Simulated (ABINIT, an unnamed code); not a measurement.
# Converging GW for BiTeI (P3m1) in ABINIT

Wanted: a converged G0W0 gap of BiTeI (P3m1), or an estimate of the limit.

Method: LDA and many-body steps on it, plane waves, in ABINIT 10.8.3.

## 1. Starting point

It takes space group P3m1 (No. 156, trigonal). The conventional cell has a = 4.339 Å, b = 4.339 Å, c = 6.854 Å, α = 90.00°, β = 90.00°, γ = 120.00°. Bi has 3 Te at 3.02 Å and 3 I at 3.25 Å nearest. Te has 3 Bi at 3.02 Å nearest. I has 3 Bi at 3.25 Å nearest. Farther neighbours and most contacts between anions are not listed.

Coordinates:

```cif
data_structure
_symmetry_space_group_name_H-M 'P 1'
_symmetry_Int_Tables_number 1
_cell_length_a 4.3390
_cell_length_b 4.3390
_cell_length_c 6.8540
_cell_angle_alpha 90.000
_cell_angle_beta 90.000
_cell_angle_gamma 120.000
_cell_volume 111.75
loop_
_atom_site_label
_atom_site_type_symbol
_atom_site_fract_x
_atom_site_fract_y
_atom_site_fract_z
_atom_site_occupancy
Bi1 Bi 0.00000 0.00000 0.92105 1
Te2 Te 0.66667 0.33333 0.67495 1
I3 I 0.33333 0.66667 0.22330 1
```

 The runs that relaxed it are not among those shown. Spin-orbit coupling is left out unless a step names it.

## 2. Empty states on the mesh, 3×3×2 mesh, 648 bands

This step: ABINIT 10.8.3; DFT, LDA, plane waves, norm-conserving pseudopotentials.

The sums over transitions need many empty states on a uniform mesh; this step solves for them.

The input, run.abi:

```
acell 3*1.0 Angstrom
rprim 
  4.339000001720 -0.000000000399 0.000000000000
  -2.169500000514 3.757684228710 0.000000000000
  0.000000000000 0.000000000000 6.854000000000
ntypat 3
znucl 83 52 53
natom 3
typat 1 2 3
xred 
  -0.000000000000 -0.000000000000 0.921045105949
  0.666666666667 0.333333333333 0.674954292903
  0.333333333333 0.666666666667 0.223300591148
pp_dirpath "pseudos"
pseudos "Bi.upf, Te.upf, I.upf"
ecut 39
ngkpt 3 3 2
nshiftk 1
shiftk 0 0 0
kptopt 1
chksymbreak 0
iscf -2
irdden 1
istwfk *1
nband 648
nbdbuf 58
tolwfr 1e-09
nstep 60
prtvol 0
indata_prefix "in"
outdata_prefix "out"
tmpdata_prefix "tmp"
```

Launch:

```sh
$ OMP_NUM_THREADS=1 mpirun -n 6 abinit run.abi > log
```

Numbers of over 12 decimals in the logs are rounded to 6 here.

The log of the run:

```text
.Version 10.8.3 of ABINIT. v10.8.2 released Aug 2026.

 Symmetries : space group P3 m 1 (#156); Bravais hP (primitive hexag.)
[... echo of the input left out ...]
== DATASET  1 ==================================================================
-   mpi_nproc: 6, omp_nthreads: 1 (-1 if OMP is not activated)

--- !DatasetInfo
iteration_state: {dtset: 1, }
dimensions: {natom: 3, nkpt: 6, mband: 648, nsppol: 1, nspinor: 1, nspden: 1, mpw: 8832, }
cutoff_energies: {ecut:  39.0, pawecutdg:  -1.0, }
[...]
6.35526    6.36748    6.36981    6.36993    6.38809    6.38843    6.41678    6.41877
   6.42567    6.44428    6.45314    6.45466    6.46275    6.47541    6.48335    6.49441
 prteigrs : prtvol=0 or 1, do not print more k-points.

== END DATASET(S) ==============================================================
================================================================================

 -outvars: echo values of variables after computation  --------
            nband         648
             nkpt           6
          spgroup         156
 [... the other variables as echoed above ...]

 Calculation completed.
```

Wall time 21 min (6 MPI ranks of Arm Neoverse N1, shared host); peak memory 1.3 GiB.

This step gave:

- gap: 1.113 eV
- k of the valence top: 0, 0, 0.5
- k of the conduction bottom: 0, 0, 0.5
- least direct gap: 1.113 eV
- k points computed: 6
- lowest point of the top converged band, above the valence top: 158.4546 eV

On this mesh the gap is 1.113 eV.

The density comes from a self-consistent run that is not shown.

## 3. Screening, 3×3×2 mesh, 101 bands, screening to 95.2 eV

The RPA dielectric matrix is built and inverted for each q.

This step: RPA screening on LDA, plane waves, norm-conserving pseudopotentials.

run.abi, as its differences from that of step 2:

```diff
@@ -21,10 +21,11 @@
 chksymbreak 0
-iscf -2
-irdden 1
 istwfk *1
-nband 648
-nbdbuf 58
-tolwfr 1e-09
-nstep 60
-prtvol 0
+occopt 1
+irdwfk 1
+optdriver 3
+nband 101
+ecuteps 3.5
+inclvkb 2
+awtr 1
+symchi 1
 indata_prefix "in"
```

Launch:

```sh
$ OMP_NUM_THREADS=1 mpirun -n 8 abinit run.abi > log
```

The log of the run:

```text
.Version 10.8.3 of ABINIT. v10.8.2 released Aug 2026.

 Symmetries : space group P3 m 1 (#156); Bravais hP (primitive hexag.)
[... echo of the input left out ...]
== DATASET  1 ==================================================================
-   mpi_nproc: 8, omp_nthreads: 1 (-1 if OMP is not activated)

--- !DatasetInfo
iteration_state: {dtset: 1, }
dimensions: {natom: 3, nkpt: 6, mband: 101, nsppol: 1, nspinor: 1, nspden: 1, mpw: 8832, }
cutoff_energies: {ecut:  39.0, pawecutdg:  -1.0, }
electrons: {nelect:   6.40000000E+01, charge:   0.00000000E+00, occopt:   1.00000000E+00, tsmear:   1.00000000E-02, }

 SCREENING: Calculation of the susceptibility and dielectric matrices

 Based on a program developped by R.W. Godby, V. Olevano, G. Onida, and L. Reining.
 Incorporated in ABINIT by V. Olevano, G.-M. Rignanese, and M. Torrent.
.Using double precision arithmetic ; gwpc =  8

[... cell and pseudopotentials left out ...]
--------------------------------------------------------------------------------

 ==== K-mesh for the wavefunctions ====
 Number of points in the irreducible wedge :     6
[... list of points left out ...]
 Together with  6 symmetry operations and time-reversal symmetry
 yields    18 points in the full Brillouin Zone.

 ==== Q-mesh for the screening function ====
 Number of points in the irreducible wedge :     6
[... list of points left out ...]
 Together with  6 symmetry operations and time-reversal symmetry
 yields    18 points in the full Brillouin Zone.

 setmesh: FFT mesh size selected  =    25x   25x   48
          total number of points  =        30000

 vcoul_init : cutoff-mode = AUXILIARY_FUNCTION
 q-points for optical limit:   1
     1)      0.000010    0.000020    0.000030

- screening: taking advantage of time-reversal symmetry
- Maximum band index for partially occupied states nbvw = 32
- Remaining bands to be divided among processors   nbcw = 69
- Number of bands treated by each node ~8

 Number of electrons calculated from density =   64.0000; Expected =   64.0000
 average of density, n =  0.084865
 r_s =    1.4117
 omega_plasma =   28.1009 [eV]

 calculating chi0 at frequencies [eV] :
  1    0.000000E+00    0.000000E+00
  2    0.000000E+00    2.810090E+01

--------------------------------------------------------------------------------
  q-point number  1        q = ( 0.000000, 0.000000, 0.000000) [r.l.u.]
--------------------------------------------------------------------------------
[... chi0 elements left out ...]
 For q-point:  0.000010 0.000020 0.000030
  dielectric constant =  15.6164
  dielectric constant without local fields =  18.8724

  Average fulfillment of the sum rule on Im[epsilon] for q-point    1 :     44.53  [%]
[... wings left out ...]
  q-point number  2        q = ( 0.333333, 0.000000, 0.000000) [r.l.u.]
--------------------------------------------------------------------------------
[... chi0 elements left out ...]
  Average fulfillment of the sum rule on Im[epsilon] for q-point    2 :     49.64  [%]

 [... 4 further q-points ...]
```

The job ended after 50 s (8 MPI ranks; peak memory 1.9 GiB).

This step gave:

```yaml
eps_infinity_with_local_fields_on_this_mesh_along_the_program_s_q_direction: 15.62
the_same_without_local_fields: 18.87
plasma_frequency: 28.10 eV
plane_waves_in_the_screening_matrix: 245
```

Local fields lower ε∞ by 17 %. On a Γ-centred mesh this coarse the value itself is usually too large, while a short band sum pulls it down.

## 4. 101 bands, 95.2 eV

The self-energy is evaluated for the states that the input lists, and the levels follow from it, in one-shot runs by the linearised quasiparticle equation.

This step: G0W0 on LDA, plane waves, norm-conserving pseudopotentials.

run.abi, as its differences from that of step 3:

```diff
@@ -24,8 +24,17 @@
 irdwfk 1
-optdriver 3
+optdriver 4
 nband 101
+gwcalctyp 0
+ecutsigx 39
+symsigma 1
+nkptgw 2
+kptgw 
+  0.0000000000 0.0000000000 0.5000000000
+  0.0000000000 0.0000000000 0.0000000000
+bdgw 
+  30 35
+  30 35
 ecuteps 3.5
-inclvkb 2
-awtr 1
-symchi 1
+irdscr 1
+ppmodel 1
 indata_prefix "in"
```

The log of the run:

```text
.Version 10.8.3 of ABINIT. v10.8.2 released Aug 2026.

 Symmetries : space group P3 m 1 (#156); Bravais hP (primitive hexag.)
[... echo of the input left out ...]
== DATASET  1 ==================================================================
-   mpi_nproc: 8, omp_nthreads: 1 (-1 if OMP is not activated)

--- !DatasetInfo
iteration_state: {dtset: 1, }
dimensions: {natom: 3, nkpt: 6, mband: 101, nsppol: 1, nspinor: 1, nspden: 1, mpw: 8832, }
cutoff_energies: {ecut:  39.0, pawecutdg:  -1.0, }
electrons: {nelect:   6.40000000E+01, charge:   0.00000000E+00, occopt:   1.00000000E+00, tsmear:   1.00000000E-02, }

 SIGMA: Calculation of the GW corrections

 Based on a program developped by R.W. Godby, V. Olevano, G. Onida, and L. Reining.
 Incorporated in ABINIT by V. Olevano, G.-M. Rignanese, and M. Torrent.
.Using double precision arithmetic ; gwpc =  8

[... cell and pseudopotentials left out ...]
--------------------------------------------------------------------------------

 ==== K-mesh for the wavefunctions ====
 Number of points in the irreducible wedge :     6
[... list of points left out ...]
 Together with  6 symmetry operations and time-reversal symmetry
 yields    18 points in the full Brillouin Zone.

 ==== Q-mesh for screening function ====
 Number of points in the irreducible wedge :     6
[... list of points left out ...]
 Together with  6 symmetry operations and time-reversal symmetry
 yields    18 points in the full Brillouin Zone.

 vcoul_init : cutoff-mode = AUXILIARY_FUNCTION
 q-points for optical limit:   1
     1)      0.000010    0.000020    0.000030
 setmesh: FFT mesh size selected  =    40x   40x   75
          total number of points  =       120000

 Number of electrons calculated from density =   64.0000; Expected =   64.0000
 average of density, n =  0.084865
 r_s =    1.4117
 omega_plasma =   28.1009 [eV]

 === KS Band Gaps ===
  >>>> For spin  1
   Minimum direct gap =   1.1126 [eV], located at k-point      :   0.0000  0.0000  0.5000
   Fundamental gap    =   1.1126 [eV], Top of valence bands at :   0.0000  0.0000  0.5000
                                       Bottom of conduction at :   0.0000  0.0000  0.5000
 SIGMA fundamental parameters:
 PLASMON POLE MODEL  1
 number of plane-waves for SigmaX                 8785
 number of plane-waves for SigmaC and W            245
 number of plane-waves for wavefunctions          8785
 number of bands                                   101
 number of independent spin polarizations            1
 number of spinorial components                      1
 number of k-points in IBZ                           6
 number of q-points in IBZ                           6
 number of symmetry operations                       6
 number of k-points in BZ                           18
 number of q-points in BZ                           18
 number of frequencies for dSigma/dE                 9
 frequency step for dSigma/dE [eV]                0.25
 number of omega for Sigma on real axis              0
 max omega for Sigma on real axis  [eV]           0.00
 zcut for avoiding poles [eV]                     0.10

 EPSILON^-1 parameters (SCR file):
 dimension of the eps^-1 matrix on file            245
 dimension of the eps^-1 matrix used               245
 number of plane-waves for wavefunctions          8785
 number of bands                                   101
 number of q-points in IBZ                           6
 number of frequencies                               2
 number of real frequencies                          1
 number of imag frequencies                          1

 matrix elements of self-energy operator (all in [eV])

 Perturbative Calculation

--- !SelfEnergy_ee
iteration_state: {dtset: 1, }
kpoint     : [   0.000,    0.000,    0.500, ]
spin       : 1
KS_gap     :    1.113
QP_gap     :    1.581
Delta_QP_KS:    0.468
data: !SigmaeeData |
     Band     E0 <VxcDFT>   SigX SigC(E0)      Z dSigC/dE  Sig(E)    E-E0       E
       30   4.036 -13.201 -15.295   1.982   0.790  -0.266 -13.290  -0.089   3.947
       31   4.036 -13.201 -15.295   1.982   0.790  -0.266 -13.290  -0.089   3.947
       32   4.650 -13.117 -14.061   1.238   0.795  -0.258 -12.883   0.233   4.883
       33   5.763 -11.988  -8.336  -2.780   0.805  -0.242 -11.287   0.701   6.464
       34   6.473 -12.278  -8.579  -2.717   0.800  -0.250 -11.493   0.786   7.259
       35   6.473 -12.278  -8.579  -2.717   0.800  -0.250 -11.493   0.786   7.259

--- !SelfEnergy_ee
iteration_state: {dtset: 1, }
kpoint     : [   0.000,    0.000,    0.000, ]
spin       : 1
KS_gap     :    2.320
QP_gap     :    2.766
Delta_QP_KS:    0.446
data: !SigmaeeData |
     Band     E0 <VxcDFT>   SigX SigC(E0)      Z dSigC/dE  Sig(E)    E-E0       E
[...]
33   6.211 -11.991  -8.406  -2.766   0.800  -0.250 -11.336   0.655   6.866
       34   6.761 -12.608  -8.877  -2.743   0.798  -0.253 -11.820   0.789   7.550
       35   6.761 -12.608  -8.877  -2.743   0.798  -0.253 -11.820   0.789   7.550

== END DATASET(S) ==============================================================
================================================================================

 -outvars: echo values of variables after computation  --------
           etotal      0.0000000000E+00
            nband         101
             nkpt           6
          spgroup         156
 [... the other variables as echoed above ...]

 Calculation completed.
```

Wall time 14 s (8 MPI ranks); peak memory 1.5 GiB; 1.8 min of CPU time.

This step gave:

```yaml
g0w0_gap_on_the_points_computed: 1.581 eV
starting_gap_on_the_mesh: 1.113 eV
k_of_the_valence_top: 0, 0, 0.5
k_of_the_conduction_bottom: 0, 0, 0.5
z_at_the_valence_top: 0.795
z_at_the_conduction_bottom: 0.805
least_direct_g0w0_gap_on_the_computed_points: 1.581 eV
```

The gap on the mesh goes from 1.11 eV to 1.58 eV, a correction of +0.47 eV.

## 5. Screening, 3×3×2 mesh, 259 bands, screening to 176.9 eV

This step: RPA screening on LDA, plane waves, norm-conserving pseudopotentials.

run.abi, as its differences from that of step 4:

```diff
@@ -24,17 +24,8 @@
 irdwfk 1
-optdriver 4
-nband 101
-gwcalctyp 0
-ecutsigx 39
-symsigma 1
-nkptgw 2
-kptgw 
-  0.0000000000 0.0000000000 0.5000000000
-  0.0000000000 0.0000000000 0.0000000000
-bdgw 
-  30 35
-  30 35
-ecuteps 3.5
-irdscr 1
-ppmodel 1
+optdriver 3
+nband 259
+ecuteps 6.5
+inclvkb 2
+awtr 1
+symchi 1
 indata_prefix "in"
```

The log of the run:

```text
.Version 10.8.3 of ABINIT. v10.8.2 released Aug 2026.

 Symmetries : space group P3 m 1 (#156); Bravais hP (primitive hexag.)
[... echo of the input left out ...]
== DATASET  1 ==================================================================
-   mpi_nproc: 8, omp_nthreads: 1 (-1 if OMP is not activated)

--- !DatasetInfo
iteration_state: {dtset: 1, }
dimensions: {natom: 3, nkpt: 6, mband: 259, nsppol: 1, nspinor: 1, nspden: 1, mpw: 8832, }
cutoff_energies: {ecut:  39.0, pawecutdg:  -1.0, }
electrons: {nelect:   6.40000000E+01, charge:   0.00000000E+00, occopt:   1.00000000E+00, tsmear:   1.00000000E-02, }

 SCREENING: Calculation of the susceptibility and dielectric matrices

 Based on a program developped by R.W. Godby, V. Olevano, G. Onida, and L. Reining.
 Incorporated in ABINIT by V. Olevano, G.-M. Rignanese, and M. Torrent.
.Using double precision arithmetic ; gwpc =  8

[... cell and pseudopotentials left out ...]
--------------------------------------------------------------------------------

 ==== K-mesh for the wavefunctions ====
 Number of points in the irreducible wedge :     6
[... list of points left out ...]
 Together with  6 symmetry operations and time-reversal symmetry
 yields    18 points in the full Brillouin Zone.

 ==== Q-mesh for the screening function ====
 Number of points in the irreducible wedge :     6
[... list of points left out ...]
 Together with  6 symmetry operations and time-reversal symmetry
 yields    18 points in the full Brillouin Zone.

 setmesh: FFT mesh size selected  =    30x   30x   54
          total number of points  =        48600

 vcoul_init : cutoff-mode = AUXILIARY_FUNCTION
 q-points for optical limit:   1
     1)      0.000010    0.000020    0.000030

- screening: taking advantage of time-reversal symmetry
- Maximum band index for partially occupied states nbvw = 32
- Remaining bands to be divided among processors   nbcw = 227
- Number of bands treated by each node ~28

 Number of electrons calculated from density =   64.0000; Expected =   64.0000
 average of density, n =  0.084865
 r_s =    1.4117
 omega_plasma =   28.1009 [eV]

 calculating chi0 at frequencies [eV] :
  1    0.000000E+00    0.000000E+00
  2    0.000000E+00    2.810090E+01

--------------------------------------------------------------------------------
  q-point number  1        q = ( 0.000000, 0.000000, 0.000000) [r.l.u.]
--------------------------------------------------------------------------------
[... chi0 elements left out ...]
 For q-point:  0.000010 0.000020 0.000030
  dielectric constant =  15.6671
  dielectric constant without local fields =  18.9064

  Average fulfillment of the sum rule on Im[epsilon] for q-point    1 :     77.42  [%]
[... wings left out ...]
  q-point number  2        q = ( 0.333333, 0.000000, 0.000000) [r.l.u.]
--------------------------------------------------------------------------------
[... chi0 elements left out ...]
  Average fulfillment of the sum rule on Im[epsilon] for q-point    2 :     82.29  [%]

 [... 4 further q-points ...]
```

It took 5.7 min on 8 MPI ranks; peak memory 3.4 GiB; 45 min of CPU time.

This step gave:

```yaml
eps_infinity_with_local_fields_on_this_mesh_along_the_program_s_q_direction: 15.67
the_same_without_local_fields: 18.91
plasma_frequency: 28.10 eV
plane_waves_in_the_screening_matrix: 603
```

(Continued in part 2 of 2.)

[Paths, hosts, dates, memory and timing lines, banners, echoed tables and standing remarks are left out of the program output.]

[Logs are printed without paths, hosts, clocks, repeated set-up lines and the standing remarks that a program may print on its own settings, such as how far it seeks lower states.]

[Runs of the session that timed out or met a known fault of the program may be left out.]

[Hosts, paths, dates, database ids (printed as entryN), source tags and the programs' standing remarks are cut or masked in the printed files.]

[G0W0 gaps are taken among the corrected bands and points alone; a level outside them can change the order at an edge.]

[Where the unnamed code stands beside ABINIT at settings called matched, ABINIT's density can come from a denser mesh and the files from another edition; pairs whose starting gaps differed by over 0.03 eV were left out, so agreement reads better than it is.]
